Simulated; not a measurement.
# Electron–phonon renormalisation of the gap of BaC2

Aim: by how much do lattice vibrations shift the gap of BaC2 at 0 K and on heating? The cell was relaxed beforehand at this level; its volume lies 7.0 % under that of the starting entry.

Method: DFT PBEsol, scalar-relativistic, plane waves, PAW; PAW set soft_1.

### Step 1. The structure

Symmetry: R-3m, No. 166, trigonal system. The conventional cell has a = 5.085 Å, b = 5.085 Å, c = 7.360 Å, α = 90.00°, β = 90.00°, γ = 120.00°. Nearest to Ba lie 14 C at 3.00 to 3.47 Å. Nearest to C lie 4 C at 1.26 to 3.17 Å and 7 Ba at 3.00 to 3.47 Å. Farther neighbours are not listed.

### Step 2. Tighter thresholds

The runs that follow take small differences, which need a base closer to rest than an ordinary relaxation gives.

Contents of input.yaml:

```yaml
crystal:
  lattice:
    - [2.5425132382, 1.4679207025, 2.4532766972]
    - [-2.5425132382, 1.4679207025, 2.4532766972]
    - [0.0, -2.935841405, 2.4532766972]
  atoms:
    - { symbol: Ba, position: [1.0, 0.0, 0.0] }
    - { symbol: C, position: [0.5859334512, 0.5859334512, 0.5859334512] }
    - { symbol: C, position: [0.4140665488, 0.4140665488, 0.4140665488] }
kpoints:
  mp_grid: { grid: [9, 9, 9] }
hamiltonian:
  xc: pbesol
  pseudopotentials: { kind: paw, paw: { folder: soft_1 }, xc_functional: pbe }
scf:
  occupations: { method: fixed }
output:
  forces: true
  stress: true
  eigenvalues: true
relax:
  adjacent_minimum: "off"
  f_tol: 0.001
  max_steps: 60
  cell: { stress_tol: 0.01 }
```

Run with:

```
dft run input.yaml --threads 4 --pin off --max-ram 10240MiB --backend cpu --events-out ev --progress --plain --runs-dir out
```

Numbers of over 12 decimals in the logs are rounded to 6 here.

Output:

```text
Engine: dft, aarch64-unknown-linux-gnu
Pseudopotentials: kind: paw
Pseudopotential: Ba, paw, valence charge 10, recommended cutoff 420 eV (normal), soft_1/Ba.paw
Pseudopotential: C, paw, valence charge 4, recommended cutoff 420 eV (normal), soft_1/C.paw
Functional definition: PBEsol
  exchange = pbesol_x
  correlation = pbesol_c
Crystal: 3 atoms, lattice volume = 54.937 Å³
Basis set: ecut = 420 eV, 1083 PW (Γ), exchange–correlation on 54×54×54 points (8 copies of the dense FFT grid, shifted against one another)
Bands: 13, of which v1, the nominal top of the filled ones, is band 9 counted from 1 (8 counted from 0)
Symmetry: 12 space group operations
Space group: R-3m (ITA 166), of the structure as read, at distance tolerance 3.8e-5 Å
k-points: 85 of 729
Non-local potential: Ba, projectors of the file, l = 0: 3, l = 1: 2, l = 2: 2, l = 3: 2
Non-local potential: C, projectors of the file, l = 0: 2, l = 1: 2, l = 2: 1
PAW form: soft (Blöchl's): semilocal exchange-correlation on the pseudo side does not see the compensation charge
PAW frozen core: Ba, regenerated for the run's functional, and the local potential with it (the file was generated under x = pbe(κ = 0.804, μ = 0.219515), c = pbe(β = 0.066725))
PAW frozen core: C, regenerated for the run's functional, and the local potential with it (the file was generated under x = pbe(κ = 0.804, μ = 0.219515), c = pbe(β = 0.066725))
PAW one-centre angular grid: Ba, 194 points (default); XC on 64 Gauss nodes
PAW one-centre angular grid: C, 110 points (default); XC on 64 Gauss nodes
Initial density: superposition of atomic densities (chi_scale 0.1, normalization cell, long waves kept (reshape's long-wave potential 0.00 eV rms))
Initial wavefunctions: pseudopotential atomic-orbital guess
Functional: x = pbesol(κ = 0.804, μ = 0.123457), c = pbesol(β = 0.046)
SCF iter   1: F=—  HF=-6356.134721 eV  |F-HF|=—  |Δ(HF+E_count)|=         —  Δρ=6.62e-2  dr2=1.79e0  ethr=3.10e-3  ⟨swp⟩=4.2  Hψ=6208  notcnv=0  defer=121
preconditioner: auto → none  [insulator: Δε(μ)=1.973 eV  Ē_g=11.976 eV  n_scr=12 (ndim 8)  ℏωp=20.0 eV  f_vac=0.000  ε∞_Penn≈3.8]
SCF iter   2: F=—  HF=-6355.646469 eV  |F-HF|=—  |Δ(HF+E_count)|=   4.88e-1  Δρ=2.58e-2  dr2=2.32e-1  ethr=3.10e-3  ⟨swp⟩=2.2  Hψ=2753  notcnv=0  defer=142
SCF iter   3: F=—  HF=-6355.599007 eV  |F-HF|=—  |Δ(HF+E_count)|=   4.75e-2  Δρ=1.12e-2  dr2=4.08e-2  ethr=1.29e-3  ⟨swp⟩=2.4  Hψ=1698  notcnv=0  defer=159
SCF iter   4: F=—  HF=-6355.593743 eV  |F-HF|=—  |Δ(HF+E_count)|=   5.26e-3  Δρ=1.39e-3  dr2=5.48e-4  ethr=2.27e-4  ⟨swp⟩=2.0  Hψ=1988  notcnv=0  defer=169
SCF iter   5: F=—  HF=-6355.594122 eV  |F-HF|=—  |Δ(HF+E_count)|=   3.79e-4  Δρ=2.15e-4  dr2=1.99e-5  ethr=3.05e-6  ⟨swp⟩=2.6  Hψ=1893  notcnv=0  defer=170
SCF iter   6: F=—  HF=-6355.594147 eV  |F-HF|=—  |Δ(HF+E_count)|=   2.54e-5  Δρ=2.15e-5  dr2=1.51e-7  ethr=1.11e-7  ⟨swp⟩=2.3  Hψ=1764  notcnv=0  defer=135
SCF iter   7: F=-6355.594147 eV  HF=-6355.594147 eV  |F-HF|=1.66e-9  |Δ(HF+E_count)|=   1.28e-7  Δρ=2.14e-6  dr2=1.25e-9  ethr=5.56e-10  ⟨swp⟩=9.1  Hψ=8467  notcnv=0
SCF 1 converged in 7 iterations: F = -6355.594147 eV  dr2 = 1.25e-9
  greatest PAW one-centre occupation: 0.955 electrons in one spin orbital (limit 2), on the Ba atom at site 0 (counted from 0), in its partial waves of l = 0
relax step   1: F+E_penalty+E_count = -6355.59414724 eV  Δ(F+E_penalty+E_count) = +0.000e0 eV  max|allowed force component| = 4.106e-4 eV/Å  Δτ_max = 0.0000 Å  P = -0.015 GPa  Ω = 54.937 Å³  (7 SCF iters, dr2 threshold 1.00e-7 eV, accepted)
Crystal: 3 atoms, lattice volume = 54.903 Å³
Initial density: handed on by an earlier stage of this run
Initial wavefunctions: those handed on with the density
iter 1 solved again at ethr=8.59e-9 eV; its pass at ethr=3.10e-3 eV (dr2=1.55e-6 eV) is discarded
SCF iter   1: F=—  HF=-6355.594175 eV  |F-HF|=—  |Δ(HF+E_count)|=         —  Δρ=4.81e-5  dr2=1.48e-6  ethr=8.59e-9  ⟨swp⟩=2.0  Hψ=6375  notcnv=0  defer=2
preconditioner: auto → none  [insulator: Δε(μ)=1.218 eV  Ē_g=11.644 eV  n_scr=12 (ndim 8)  ℏωp=20.0 eV  f_vac=0.000  ε∞_Penn≈4.0]
SCF iter   2: F=—  HF=-6355.594179 eV  |F-HF|=—  |Δ(HF+E_count)|=   3.99e-6  Δρ=1.73e-5  dr2=1.80e-7  ethr=8.23e-9  ⟨swp⟩=2.1  Hψ=1540  notcnv=0  defer=2
SCF iter   3: F=—  HF=-6355.594179 eV  |F-HF|=—  |Δ(HF+E_count)|=   4.06e-8  Δρ=9.48e-6  dr2=1.91e-8  ethr=1.00e-9  ⟨swp⟩=2.1  Hψ=1562  notcnv=0  defer=2
SCF iter   4: F=-6355.594179 eV  HF=-6355.594179 eV  |F-HF|=1.59e-10  |Δ(HF+E_count)|=   7.81e-9  Δρ=1.25e-6  dr2=3.42e-10  ethr=7.60e-12  ⟨swp⟩=5.3  Hψ=7427  notcnv=0
SCF 2 converged in 4 iterations: F = -6355.594179 eV  dr2 = 3.42e-10
relax step   2: F+E_penalty+E_count = -6355.59417868 eV  Δ(F+E_penalty+E_count) = -3.145e-5 eV  max|allowed force component| = 1.091e-3 eV/Å  Δτ_max = 0.0001 Å  P = +0.014 GPa  Ω = 54.903 Å³  energy of the carried Pulay correction = +3.019e-5 eV  (4 SCF iters, dr2 threshold 1.37e-9 eV, accepted)
Crystal: 3 atoms, lattice volume = 54.920 Å³
iter 1 solved again at ethr=9.98e-10 eV; its pass at ethr=3.10e-3 eV (dr2=1.80e-7 eV) is discarded
SCF iter   1: F=—  HF=-6355.594161 eV  |F-HF|=—  |Δ(HF+E_count)|=         —  Δρ=1.69e-5  dr2=1.52e-7  ethr=9.98e-10  ⟨swp⟩=2.1  Hψ=6380  notcnv=0
SCF iter   2: F=—  HF=-6355.594165 eV  |F-HF|=—  |Δ(HF+E_count)|=   4.27e-6  Δρ=6.42e-6  dr2=2.03e-8  ethr=8.44e-10  ⟨swp⟩=2.0  Hψ=1605  notcnv=0
SCF iter   3: F=—  HF=-6355.594165 eV  |F-HF|=—  |Δ(HF+E_count)|=   4.12e-9  Δρ=3.30e-6  dr2=3.15e-9  ethr=1.13e-10  ⟨swp⟩=2.0  Hψ=1446  notcnv=0
SCF iter   4: F=-6355.594165 eV  HF=-6355.594165 eV  |F-HF|=1.82e-11  |Δ(HF+E_count)|=  4.55e-11  Δρ=1.11e-6  dr2=3.47e-10  ethr=3.48e-12  ⟨swp⟩=5.3  Hψ=5463  notcnv=0
SCF 3 converged in 4 iterations: F = -6355.594165 eV  dr2 = 3.47e-10
relax step   3: F+E_penalty+E_count = -6355.59416477 eV  Δ(F+E_penalty+E_count) = +1.391e-5 eV  max|allowed force component| = 1.613e-4 eV/Å  Δτ_max = 0.0001 Å  P = -0.001 GPa  Ω = 54.920 Å³  energy of the carried Pulay correction = +1.550e-5 eV  (4 SCF iters, dr2 threshold 6.27e-10 eV, accepted)
Initial wavefunctions: pseudopotential atomic-orbital guess (no wavefunctions were taken with the density)
iter 1 solved again at ethr=4.41e-7 eV; its pass at ethr=3.10e-3 eV (dr2=7.93e-5 eV) is discarded
SCF iter   1: F=—  HF=-6355.594145 eV  |F-HF|=—  |Δ(HF+E_count)|=         —  Δρ=1.77e-6  dr2=9.97e-10  ethr=4.41e-7  ⟨swp⟩=3.0  Hψ=9208  notcnv=0  defer=169
eigensolver tolerance schedule: the retry pair's looser diagonalisation over-reported the residual by 79586.73 of it (diagonalisation noise at an unbounded share of the residual, at the tolerance the schedule requests for it); recorded, not acted on — ethr = c·dr2/N_el stays at c = 1.0e-1
SCF iter   2: F=—  HF=-6355.594150 eV  |F-HF|=—  |Δ(HF+E_count)|=   5.13e-6  Δρ=1.59e-6  dr2=1.79e-9  ethr=5.54e-12  ⟨swp⟩=3.8  Hψ=2794  notcnv=0  defer=142
SCF iter   3: F=—  HF=-6355.594150 eV  |F-HF|=—  |Δ(HF+E_count)|=  4.05e-10  Δρ=8.04e-7  dr2=2.89e-10  ethr=5.54e-12  ⟨swp⟩=2.0  Hψ=1444  notcnv=0  defer=142
SCF iter   4: F=—  HF=-6355.594150 eV  |F-HF|=—  |Δ(HF+E_count)|=  1.18e-11  Δρ=2.46e-7  dr2=4.70e-11  ethr=1.60e-12  ⟨swp⟩=2.0  Hψ=1785  notcnv=0  defer=142
SCF iter   5: F=—  HF=-6355.594150 eV  |F-HF|=—  |Δ(HF+E_count)|=  1.46e-11  Δρ=1.17e-7  dr2=1.07e-11  ethr=1.00e-12  ⟨swp⟩=1.0  Hψ=1105  notcnv=0  defer=142
SCF iter   6: F=—  HF=-6355.594150 eV  |F-HF|=—  |Δ(HF+E_count)|=  1.82e-12  Δρ=4.91e-8  dr2=1.68e-12  ethr=1.00e-12  ⟨swp⟩=1.0  Hψ=1105  notcnv=0  defer=142
SCF iter   7: F=-6355.594150 eV  HF=-6355.594150 eV  |F-HF|=1.82e-12  |Δ(HF+E_count)|=  1.82e-12  Δρ=1.25e-8  dr2=1.15e-13  ethr=1.00e-12  ⟨swp⟩=9.5  Hψ=8253  notcnv=0
SCF 4 converged in 7 iterations: F = -6355.594150 eV  dr2 = 1.15e-13
relax step   4: F+E_penalty+E_count = -6355.59415019 eV  Δ(F+E_penalty+E_count) = +1.459e-5 eV  max|allowed force component| = 1.400e-4 eV/Å  Δτ_max = 0.0000 Å  P = -0.001 GPa  Ω = 54.920 Å³  stress off target by 2.21e-3 GPa  SCF on the basis re-selected at this cell (its energy is not comparable with the rows above)  (7 SCF iters)
basis re-selected at this cell: Δ(F+E_penalty+E_count) = +1.459e-5 eV, ΔP = -0.000 GPa vs the last step (what re-selecting the basis moved, of the pressure what is left beyond the Pulay correction that the steps carried, after the strain that the cell walked since its last selection, with what the two solves' SCF thresholds leave and, on support functions, any second-order correction that the steps lacked; it is no m [...]
SCF converged after 7 iterations
Free energy (F): -6355.594150 eV
Harris-Foulkes:  -6355.594150 eV  (|F-HF|=1.82e-12)
Internal energy: -6355.594150 eV  (E = F + TS)
E sigma→0 (E₀):  -6355.594150 eV
Fermi energy:    7.591644 eV
--- Per-component energies (eV) ---
  E_band       = -27.438453
  E_kinetic    = 326.553944
  E_local      = -445.922290  (includes V_loc(G=0)·N_el)
  E_nonlocal   = 144.164501
  E_hartree    = 123.461333
  E_xc         = -288.196745
  E_vxc        = -241.342121  (∫ρ·V_xc dr)
  E_paw        = -5301.896941  (= ΣΔE_a)
  E_vpaw       = -57.815179  (= ΣTr[D̂ρ^β])
  E_aug_tail   = 0.000030  (compensation charges beyond the density's cutoff)
  E_ewald      = -913.951621
  E_core_change = 0.193639  (= ΣΔE_core)
  E_smearing   = -0.000000  (= −TS)
  E_closure    = 0.000000  (closes the sum)
  Σ components = -6355.594150   (vs F -6355.594150, Δ=0.00e0)
--- Forces (eV/Å), atoms counted from 1 ---
  atom   1  Ba     0.00000000    -0.00000000     0.00000000
  atom   2  C     -0.00000000     0.00000000     0.00013999
  atom   3  C      0.00000000    -0.00000000    -0.00013999
  max |Σ_I F_I| component: 3.70e-17 eV/Å
--- Stress (GPa, compression-positive) ---
       -0.000780      -0.000000       0.000000
       -0.000000      -0.000780      -0.000000
        0.000000      -0.000000      -0.002212
  P = ⅓ Tr σ = -0.0013 GPa (-0.013 kbar)
--- Band table (eV; the first three rows and the last of 85) ---
  k-point 0: bands = [... 5 lower, 5.1207, 5.4577, 6.7700, 6.7700, 8.8095, 8.8095, 12.8861, 12.8861]
  k-point 1: bands = [... 5 lower, 4.7552, 5.6208, 6.6903, 6.7408, 8.9236, 9.2762, 12.7886, 13.0363]
  k-point 2: bands = [... 5 lower, 4.1655, 5.7196, 6.4942, 6.7648, 9.2533, 10.3908, 12.5109, 13.3872]
  k-point 84: bands = [... 5 lower, 2.6484, 4.4387, 4.5220, 7.5916, 13.5625, 14.0712, 14.7311, 15.1219]
--- Relaxed structure (3 steps of the walk, 3 accepted, 1 SCFs on fresh bases) ---
  F+E_penalty+E_count = -6355.59415019 eV   max|allowed force component| = 1.400e-4 eV/Å   (the final SCF, on the basis selected at the relaxed cell)
  cell:  # Å, volume = 54.9197 Å³
    - [2.541895, 1.467564, 2.453706]
    - [-2.541895, 1.467564, 2.453706]
    - [0, -2.935128, 2.453706]
  atoms:
    - { symbol: Ba, position: [1.000000, 0.0, -5.551115123125783e-17] }
    - { symbol: C, position: [0.585918, 0.585918, 0.585918] }
    - { symbol: C, position: [0.414082, 0.414082, 0.414082] }
```

Elapsed: 5.7 s, on 4 threads of Arm Neoverse V1, shared host; peak memory 0.38 GiB; 20 s of CPU time.

Little changed from the start: no atom moved by 0.005 Å and no cell edge by 0.1 %.

This step gave:

- free energy: -6355.5942 eV
- pressure: -0.001258 GPa
- energy per atom: -2118.5314 eV
- volume per atom: 18.31 Å³/atom
- VBM k: 0.4444, 0.4444, -0.4444
- CBM k: 0, 0, 0
- gap on the ground-state mesh: 1.218 eV
- direct gap on the ground-state mesh: 2.039 eV

### Step 3. Effective masses

The curvature is taken from levels at small steps around each extremum, in 13 directions and at two step lengths.

Contents of input.yaml:

```yaml
crystal:
  lattice:
    - [2.5418950704, 1.4675638032, 2.4537064893]
    - [-2.5418950704, 1.4675638032, 2.4537064893]
    - [0.0, -2.9351276063, 2.4537064893]
  atoms:
    - { symbol: Ba, position: [1.0, 0.0, 0.0] }
    - { symbol: C, position: [0.5859178285, 0.5859178285, 0.5859178285] }
    - { symbol: C, position: [0.4140821715, 0.4140821715, 0.4140821715] }
kpoints:
  mp_grid: { grid: [9, 9, 9] }
hamiltonian:
  xc: pbesol
  pseudopotentials: { kind: paw, paw: { folder: soft_1 }, xc_functional: pbe }
scf:
  occupations: { method: gaussian, width: 0.01 }
  n_extra_bands: 9
output:
  eigenvalues: true
  eigenstates:
    kpoints:
      - [0.0, 0.0, 0.0]
      - [0.003236441, -0.003236441, 0.0]
      - [0.00186856, 0.00186856, -0.003737121]
      - [0.003124156, 0.003124156, 0.003124156]
      - [0.003609781, -0.000967238, -0.002642543]
      - [0.000967238, -0.003609781, 0.002642543]
      - [0.004497622, -7.9398e-05, 0.002209112]
      - [7.9398e-05, -0.004497622, -0.002209112]
      [... 98 more points cut here ...]
checkpoint:
  read: start.run
  write: ck
  compress: false
  write_wavefunctions: false
  write_every: 100000
```

Output:

```text
Warning: checkpoint.read: basis.xc_grid differs: saved 2, current 1 (points along each axis for each point of the dense box; where the key is left out runs that use forces, runs that use the stress, dielectric runs by a finite field, finite-displacement phonons, runs of phonons.displacement_patterns under a GGA or a meta-GGA, phonons by method: dfpt, dielectric runs by the response, runs on support functions, runs on [...]
[...]
Crystal: 3 atoms, lattice volume = 54.920 Å³
Basis set: ecut = 420 eV, 1083 PW (Γ)
Bands: 18, of which v1, the nominal top of the filled ones, is band 9 counted from 1 (8 counted from 0)
Symmetry: 12 space group operations
[...]
k-points: 85 of 729
[...]
SCF iter   7: F=-6355.594156 eV  HF=-6355.594156 eV  |F-HF|=9.09e-13  |Δ(HF+E_count)|=  9.09e-13  Δρ=6.59e-8  dr2=2.58e-12  ethr=1.00e-12  ⟨swp⟩=1.0  Hψ=3400  notcnv=0
SCF 1 converged in 7 iterations: F = -6355.594156 eV  dr2 = 2.58e-12
[...]
NSCF: frozen V_eff on 106 k-points
SCF converged after 7 iterations
Free energy (F): -6355.594156 eV
[...]
Internal energy: -6355.594156 eV  (E = F + TS)
E sigma→0 (E₀):  -6355.594156 eV
Fermi energy:    8.200632 eV
[...]
--- Band table (eV; the first three rows and the last of 85) ---
  k-point 0: bands = [... 5 lower, 5.1207, 5.4577, 6.7700, 6.7700, 8.8095, 8.8095, 12.8861, 12.8861, ... 5 higher]
  k-point 1: bands = [... 5 lower, 4.7552, 5.6208, 6.6903, 6.7408, 8.9236, 9.2762, 12.7886, 13.0363, ... 5 higher]
  k-point 2: bands = [... 5 lower, 4.1655, 5.7196, 6.4942, 6.7648, 9.2533, 10.3908, 12.5109, 13.3872, ... 5 higher]
  k-point 84: bands = [... 5 lower, 2.6484, 4.4387, 4.5220, 7.5916, 13.5625, 14.0712, 14.7311, 15.1219, ... 5 higher]
```

It took 3.1 s on 4 threads; peak memory 0.36 GiB; 11 s of CPU time.

Numbers from this step:

```yaml
gap: 1.184 eV
least_direct_gap_at_the_extrema: 2.039 eV
```

Principal masses from central differences at 0.008 and 0.03 1/Å; none where several bands meet, where no mass tensor could be fitted or where the gap at the point is too small for a parabola. Band extrema:

```tsv
band	point	k1	k2	k3	valleys in the zone	degeneracy	E - E_VBM (eV)	direct gap there (eV)	m1 (m_e)	m2 (m_e)	m3 (m_e)	DOS mass of one valley (m_e)	conductivity mass (m_e)	non-parabolicity (1/eV)
conduction	Γ	0	0	0	1	2	1.184	2.039	-	-	-	-	-	-
valence	T	-0.5	-0.5	-0.5	1	1	0	6.601	0.477	5.57	5.59	2.46	1.22	-
```

Cartesian directions of the cell. Directional masses, by row:

```tsv
band	point	branch from the edge	offset from the edge (eV)	m along 100 (m_e)	m along 010 (m_e)	m along 001 (m_e)	m along 110 (m_e)	m along 101 (m_e)	m along 011 (m_e)	m along 111 (m_e)
conduction	Γ	1	0	0.705	0.705	0.365	0.705	0.703	0.515	0.975
conduction	Γ	2	0	0.318	0.318	0.365	0.318	0.278	0.325	0.26
valence	T	1	0	5.57	5.57	0.477	5.56	0.879	0.881	1.22
```

The band alignment (eV, zero at the valence-band maximum):

```tsv
	energy (eV)
conduction Γ	1.18
conduction Γ	1.18
valence T	0.00
```

The refined gap is 1.184 eV, 34 meV under the value on the ground-state mesh, which misses an extremum. Spin–orbit coupling is left out, and with these heavy atoms it can move the edges and change the masses.

(Continued in part 2 of 4.)

[Launcher and loader lines and one remark on files are left out of these logs.]

[Logs are printed without paths, hosts, clocks, repeated set-up lines and the standing remarks that a program may print on its own settings, such as how far it seeks lower states.]

[Hosts, paths, dates, database ids (printed as entryN), source tags and the programs' standing remarks are cut or masked in the printed files.]
